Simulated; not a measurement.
## The hydrogen interstitial H_i (antibonding, by N) in GaN (F-43m) at charge +1

Aim: the structure, spin and electronic states of H_i (antibonding, by N) in GaN (F-43m) with charge +1. The model is a cell of 54 host atoms with 1 H put in.

Method: plane-wave PAW DFT, r2SCAN and HSE06; relaxation and single points of a defect supercell at fixed charge in a uniform background.

**1. The structure**

The cell holds 55 atoms: 27 Ga, 27 N and 1 H. Its edges and angles: a = 9.542 Å, b = 9.542 Å, c = 9.542 Å, α = 60.0°, β = 60.0°, γ = 60.0°. It derives from GaN (space group F-43m). Nearest the centre at fractional (0.461, 0.284, 0.461): H55 at 0.00 Å, N28 at 1.03 Å, Ga29 at 1.88 Å, Ga45 at 1.88 Å, Ga27 at 1.88 Å, N22 at 2.41 Å, N24 at 2.41 Å, N40 at 2.41 Å. The cell carries charge +1.

As a file:

```xyz
55
Lattice="0.0000 6.7473 6.7473 6.7473 0.0000 6.7473 6.7473 6.7473 0.0000" Properties=species:S:1:pos:R:3 pbc="T T T"
Ga    0.0000    0.0000    0.0000
N     1.1245    1.1245    1.1245
Ga    2.2491    2.2491    0.0000
N     3.3736    3.3736    1.1245
Ga    4.4982    4.4982    0.0000
N     5.6227    5.6227    1.1245
Ga    2.2491    0.0000    2.2491
N     3.3736    1.1245    3.3736
Ga    4.4981    2.2491    2.2491
N     5.6228    3.3736    3.3736
Ga    6.7473    4.4982    2.2491
N     7.8719    5.6227    3.3736
Ga    4.4982    0.0000    4.4982
N     5.6227    1.1245    5.6227
Ga    6.7473    2.2491    4.4982
N     7.8719    3.3736    5.6227
Ga    8.9964    4.4982    4.4982
N    10.1209    5.6227    5.6227
Ga    0.0000    2.2491    2.2491
N     1.1245    3.3736    3.3736
Ga    2.2491    4.4981    2.2491
N     3.3736    5.6228    3.3736
Ga    4.4982    6.7473    2.2491
N     5.6227    7.8719    3.3736
Ga    2.2491    2.2491    4.4981
N     3.3736    3.3736    5.6228
Ga    4.4981    4.4981    4.4981
N     5.6228    5.6228    5.6228
Ga    6.7473    6.7473    4.4981
N     7.8719    7.8719    5.6228
Ga    4.4982    2.2491    6.7473
N     5.6227    3.3736    7.8719
Ga    6.7473    4.4981    6.7473
N     7.8719    5.6228    7.8719
Ga    8.9964    6.7473    6.7473
N    10.1209    7.8719    7.8719
Ga    0.0000    4.4982    4.4982
N     1.1245    5.6227    5.6227
Ga    2.2491    6.7473    4.4982
N     3.3736    7.8719    5.6227
Ga    4.4982    8.9964    4.4982
N     5.6227   10.1209    5.6227
Ga    2.2491    4.4982    6.7473
N     3.3736    5.6227    7.8719
Ga    4.4981    6.7473    6.7473
N     5.6228    7.8719    7.8719
Ga    6.7473    8.9964    6.7473
N     7.8719   10.1209    7.8719
Ga    4.4982    4.4982    8.9964
N     5.6227    5.6227   10.1209
Ga    6.7473    6.7473    8.9964
N     7.8719    7.8719   10.1209
Ga    8.9964    8.9964    8.9964
N    10.1209   10.1209   10.1209
H     5.0281    6.2175    5.0281
```

Known beforehand: the electronic dielectric constant, 6.00, and the static one, 10.56, computed on the host (DFPT, PBEsol).

The cell's shortest repeat is 9.5 Å.

**2. Relaxation, r2SCAN**

Each atom starts 0.05 Å or so off its site in a random direction: a symmetric start keeps its symmetry, and would miss off-centre moves and Jahn–Teller distortions. Forces are taken on a 2×2×2 shifted mesh. The cell holds 1 electron fewer than the neutral one, with a uniform background that keeps it neutral on the whole.

Contents of qp1.relax/input.yaml:

```yaml
crystal:
  lattice:
    - [0.0, 2.24909695, 2.24909695]
    - [2.24909695, 0.0, 2.24909695]
    - [2.24909695, 2.24909695, 0.0]
  atoms:
    - { symbol: Ga, position: [0.0, 0.0, 0.0] }
    - { symbol: "N", position: [0.25, 0.25, 0.25] }
  supercell: [3, 3, 3]
  defects:
    - { interstitial: { symbol: H, position: [0.460735, 0.284462, 0.460735] } }
total_charge: 1
basis:
  ecutwfc: 500
  xc_grid: 2
hamiltonian:
  xc: r2scan
  pseudopotentials: { kind: paw, paw: { folder: soft_1 } }
kpoints:
  mp_grid: { grid: [2, 2, 2], shift: [0.5, 0.5, 0.5] }
scf:
  occupations: { method: fixed }
  max_iter: 80
output:
  forces: true
  charged_corrections:
    epsilon: 6.0
    static_epsilon: 10.56
    defect_position: [0.460735, 0.284462, 0.460735]
relax:
  f_tol: 0.02
  max_steps: 60
  random_displacement: { amplitude: 0.05, seed: 88 }
checkpoint:
  write: "../qp1.relax.run"
  compress: false
  write_wavefunctions: true
  write_every: 100000
```

Launch:

```console
dft run input.yaml --threads 32 --pin off --max-ram 84787MiB --backend cuda --events-out ev --progress --plain --runs-dir out --max-vram 78GiB
```

Numbers of over 12 decimals in the logs are rounded to 6 here.

Output:

```text
[... repeated set-up lines and file paths are left out, and long positions are rounded to six places ...]
Engine: dft, aarch64-unknown-linux-gnu
Pseudopotentials: kind: paw
Pseudopotential: Ga, paw, valence charge 13, recommended cutoff 500 eV (meta_gga), soft_1/Ga.paw
Pseudopotential: N, paw, valence charge 5, recommended cutoff 500 eV (meta_gga), soft_1/N.paw
Pseudopotential: H, paw, valence charge 1, recommended cutoff 500 eV (meta_gga), soft_1/H.paw
Functional definition: r2SCAN
  parameter k0 = 0.174
  parameter k1 = 0.065
  parameter a1 = 4.9479
  exchange = r2scan_x(k0 = k0, k1 = k1, a1 = a1)
  correlation = r2scan_c
[...]
Crystal: 55 atoms, lattice volume = 614.353 Å³
Basis set: ecut = 500 eV, 15593 PW (Γ), exchange–correlation on 144×144×144 points (8 copies of the dense FFT grid, shifted against one another)
Bands: 298, of which v1, the nominal top of the filled ones, is band 243 counted from 1 (242 counted from 0)
Symmetry: 1 space group operations
k-points: 4 of 8 (time reversal used)
Non-local potential: Ga, projectors of the file, l = 0: 2, l = 1: 2, l = 2: 3, l = 3: 1
Non-local potential: N, projectors of the file, l = 0: 2, l = 1: 2, l = 2: 1
Non-local potential: H, projectors of the file, l = 0: 2, l = 1: 1
PAW form: soft (Blöchl's): semilocal exchange-correlation on the pseudo side does not see the compensation charge
PAW frozen core: Ga, regenerated for the run's functional (the file was generated under x = pbe(κ = 0.804, μ = 0.219515), c = pbe(β = 0.066725))
PAW frozen core: N, regenerated for the run's functional (the file was generated under x = pbe(κ = 0.804, μ = 0.219515), c = pbe(β = 0.066725))
PAW one-centre angular grid: Ga, 590 points (default); XC on 160 Gauss nodes
PAW one-centre angular grid: N, 302 points (default); XC on 160 Gauss nodes
PAW one-centre angular grid: H, 302 points (default); XC on 160 Gauss nodes
Initial density: superposition of atomic densities (chi_scale 0.1, normalization cell, long waves kept (reshape's long-wave potential 0.03 eV rms))
Initial wavefunctions: pseudopotential atomic-orbital guess
[...]
Functional: x = r2scan, c = r2scan; τ floored in thin density (d = 2e-4 eV/Å³)
SCF iter   1: F=—  HF=-112800.717000 eV  |Δ(HF+E_count)|=         —  Δρ=1.23e-1  dr2=7.23e1  dr2_τ=7.80e0  Hψ=3110
preconditioner: auto → Resta (q_TF=auto, 2.624 Å⁻¹)  ε∞=4.3  [insulator: Δε(μ)=3.263 eV  Ē_g=18.054 eV  n_scr=168 (ndim 8)  ℏωp=33.0 eV  f_vac=0.000  ε∞_Penn≈4.3]
SCF iter   2: F=—  HF=-112784.471742 eV  |Δ(HF+E_count)|=    1.62e1  Δρ=5.38e-2  dr2=1.01e1  dr2_τ=1.03e0  Hψ=2293
[...]
SCF iter   9: F=-112785.049078 eV  HF=-112785.049080 eV  |Δ(HF+E_count)|=   7.61e-6  Δρ=2.30e-5  dr2=2.76e-6  dr2_τ=3.44e-7  Hψ=3833
SCF 1 converged in 9 iterations: F = -112785.049078 eV  dr2 = 2.76e-6
  greatest PAW one-centre occupation: 0.995 electrons in one spin orbital (limit 2), on the Ga atom at site 26 (counted from 0), in its partial waves of l = 2
relax step   1: F+E_penalty+E_count = -112785.04907799 eV  Δ(F+E_penalty+E_count) = +0.000e0 eV  max|allowed force component| = 4.007e0 eV/Å  Δτ_max = 0.0000 Å  (9 SCF iters, dr2 threshold 1.00e-5 eV, accepted)
[... the SCF cycles and remarks between the steps are left out from here to the last step ...]
relax step   2: F+E_penalty+E_count = -112787.14731465 eV  Δ(F+E_penalty+E_count) = -2.098e0 eV  max|allowed force component| = 1.354e0 eV/Å  Δτ_max = 0.1502 Å  (6 SCF iters, dr2 threshold 1.00e-4 eV, accepted)
relax step   3: F+E_penalty+E_count = -112787.66354680 eV  Δ(F+E_penalty+E_count) = -5.162e-1 eV  max|allowed force component| = 2.408e-1 eV/Å  Δτ_max = 0.0778 Å  (6 SCF iters, dr2 threshold 1.00e-4 eV, accepted)
relax step   4: F+E_penalty+E_count = -112787.69028802 eV  Δ(F+E_penalty+E_count) = -2.674e-2 eV  max|allowed force component| = 1.246e-1 eV/Å  Δτ_max = 0.0276 Å  (6 SCF iters, dr2 threshold 3.62e-6 eV, accepted)
relax step   5: F+E_penalty+E_count = -112787.69809899 eV  Δ(F+E_penalty+E_count) = -7.811e-3 eV  max|allowed force component| = 3.765e-2 eV/Å  Δτ_max = 0.0552 Å  (6 SCF iters, dr2 threshold 9.70e-7 eV, accepted)
[...]
SCF iter   1: F=—  HF=-112787.696207 eV  |Δ(HF+E_count)|=         —  Δρ=4.20e-4  dr2=5.62e-4  dr2_τ=1.45e-3  Hψ=2928
[...]
SCF iter   6: F=-112787.698427 eV  HF=-112787.698427 eV  |Δ(HF+E_count)|=   1.79e-9  Δρ=1.59e-6  dr2=1.58e-8  dr2_τ=9.93e-10  Hψ=4034
SCF 6 converged in 6 iterations: F = -112787.698427 eV  dr2 = 1.58e-8
relax step   6: F+E_penalty+E_count = -112787.69842699 eV  Δ(F+E_penalty+E_count) = -3.280e-4 eV  max|allowed force component| = 1.929e-2 eV/Å  Δτ_max = 0.0081 Å  (6 SCF iters, accepted)
[...]
NSCF: frozen V_eff on 4 k-points
the band table was solved once a step of the walk had ended and its energy, with any forces and stress, was formed, with the checks that follow a solve (5238 applications of the Hamiltonian). They found nothing against the state; [...]
[...]
iter 1 solved again at ethr=3.36e-12 eV; its pass at ethr=3.10e-3 eV (dr2=1.63e-8 eV) is discarded
SCF iter   1: F=—  HF=-112787.698427 eV  |Δ(HF+E_count)|=         —  Δρ=1.59e-6  dr2=1.58e-8  dr2_τ=9.94e-10  Hψ=4284
[...]
SCF iter   2: F=-112787.698427 eV  HF=-112787.698427 eV  |Δ(HF+E_count)|=  5.38e-10  Δρ=7.29e-7  dr2=3.48e-9  dr2_τ=3.12e-10  Hψ=3153
SCF 7 converged in 2 iterations: F = -112787.698427 eV  dr2 = 3.48e-9
[...]
NSCF: frozen V_eff on 4 k-points
the band table was solved once a step of the walk had ended and its energy, with any forces and stress, was formed, with the checks that follow a solve (3913 applications of the Hamiltonian). They found nothing against the state; [...]
SCF converged after 2 iterations
Free energy (F): -112787.698427 eV
Harris-Foulkes:  -112787.698427 eV  (|F-HF|=1.82e-9)
Internal energy: -112787.698427 eV  (E = F + TS)
E sigma→0 (E₀):  -112787.698427 eV
Fermi energy:    9.390308 eV
--- Per-component energies (eV) ---
  E_band       = -404.973679
  E_kinetic    = 6498.234866
  E_local      = -38146.593679  (includes V_loc(G=0)·N_el)
  E_nonlocal   = -1432.777509
  E_hartree    = 24229.327073
  E_xc         = -3128.654265
  E_vxc        = -3781.362072  (∫ρ·V_xc dr)
  E_paw        = -57818.219946  (= ΣΔE_a)
  E_vpaw       = -12207.273392  (= ΣTr[D̂ρ^β])
  E_aug_tail   = 0.000394  (compensation charges beyond the density's cutoff)
  E_vtau       = 206.144093  (kinetic-family band-sum trace: ∫τ·v_τ [+ j·A + Jᵃ·Aᵃ] dr)
  E_ewald      = -42970.584345
  E_core_change = -18.431014  (= ΣΔE_core)
  E_smearing   = -0.000000  (= −TS)
  E_closure    = -0.000000  (closes the sum)
  E_deformation_potential = 18.137281  (in the stress; not in F)
  Σ components = -112787.698427   (vs F -112787.698427, Δ=0.00e0)
--- Forces (eV/Å), atoms counted from 1 ---
  atom   1  Ga     0.00003403    -0.00047636     0.00014577
  atom   2  N      0.00004146     0.00018001     0.00009441
  [... 4 atoms left out ...]
  [... 49 more lines of this table ...]
  max |Σ_I F_I| component: 6.70e-3 eV/Å
--- Charged-cell corrections in eV (Makov–Payne, q = +1.000 e, ε = 10.560) ---
  F (periodic)     = -112787.698427  (uncorrected; the corrections below are reported, never added to it)
  E_corr1          = +0.231646  (monopole, q²α_M/2εL)
  F Makov-Payne    = -112787.466781  (F + E_corr1; no measured alignment; for a localised charge, not one spread in a band: unchecked)
  no potential alignment in this run, which stands beside a crystal: run the host's input off dft write-host-input, and read the two finished runs by dft place-levels (neither reads a slab, a wire or a sheet, whose cell leaves a vacuum)
--- Band table (eV) ---
  k-point 0: bands = ["-8.0919", "-7.1554", "-6.7557", "-6.6133", "-6.5952", "-6.5184", "-6.5024", "-6.4805", "-6.4383", "-6.4344", [... rest cut ...]
  k-point 1: bands = ["-8.0825", "-7.0106", "-6.8652", "-6.7322", "-6.6497", "-6.6033", "-6.4852", "-6.4472", "-6.4146", "-6.3700", [... rest cut ...]
--- Relaxed structure (6 steps of the walk, 6 accepted, 0 SCFs on fresh bases) ---
  F+E_penalty+E_count = -112787.69842699 eV   max|allowed force component| = 1.929e-2 eV/Å
  atoms:
    - { symbol: Ga, position: [-0.001008, 0.000479, -0.000653] }
    - { symbol: N, position: [0.083174, 0.082351, 0.083524] }
    [... 4 atoms left out ...]
  [... 49 more lines of this table ...]
```

It took 9 s on 1 × NVIDIA GB200 with 32 threads of Arm Neoverse V2, shared host; peak memory 2.3 GiB.

Step by step:

| step | energy less that of the first step (eV) | largest force component (eV/Å) |
| --- | --- | --- |
| 1 | 0.0000 | 4.0070 |
| 2 | -2.0982 | 1.3536 |
| 3 | -2.6145 | 0.2408 |
| 4 | -2.6412 | 0.1246 |
| 5 | -2.6490 | 0.0377 |
| 6 | -2.6493 | 0.0193 |

The atoms that moved most (Å, from the sites as typed, ahead of the random displacement, the mean shift of all atoms taken out):

| atom | dx | dy | dz | length |
| --- | --- | --- | --- | --- |
| H55 | -0.088 | 0.087 | -0.088 | 0.151 |
| Ga27 | -0.057 | -0.126 | -0.057 | 0.150 |
| Ga45 | -0.057 | 0.057 | 0.126 | 0.150 |
| Ga29 | 0.126 | 0.057 | -0.057 | 0.149 |
| N28 | -0.086 | 0.086 | -0.086 | 0.149 |
| Ga33 | 0.034 | -0.034 | 0.034 | 0.059 |
| N34 | -0.018 | 0.012 | -0.018 | 0.029 |
| N16 | -0.018 | 0.018 | -0.012 | 0.029 |

The largest force component ends at 0.0193 eV/Å, within the tolerance of 0.02 eV/Å. The energy fell by 2.65 eV, counted from the randomly displaced start.

Neighbours of H55 at the end:

| atom | distance (Å) |
| --- | --- |
| N28 | 1.032 |
| Ga27 | 2.057 |
| Ga45 | 2.058 |
| Ga29 | 2.058 |
| N22 | 2.315 |
| N40 | 2.316 |
| N24 | 2.316 |
| Ga39 | 2.765 |
| Ga23 | 2.766 |
| Ga41 | 2.766 |

[end of part 1 of 2]

[Logs are printed without paths, hosts, clocks, repeated set-up lines and the standing remarks that a program may print on its own settings, such as how far it seeks lower states.]

[Hosts, paths, dates, database ids (printed as entryN), source tags and the programs' standing remarks are cut or masked in the printed files.]

[A defect's name tells the site on which it was built; relaxed atoms can leave that site.]

[For some hosts the program warned that the k-mesh of the response run may be too coarse for force constants and the static dielectric constant; such warnings are not shown here.]
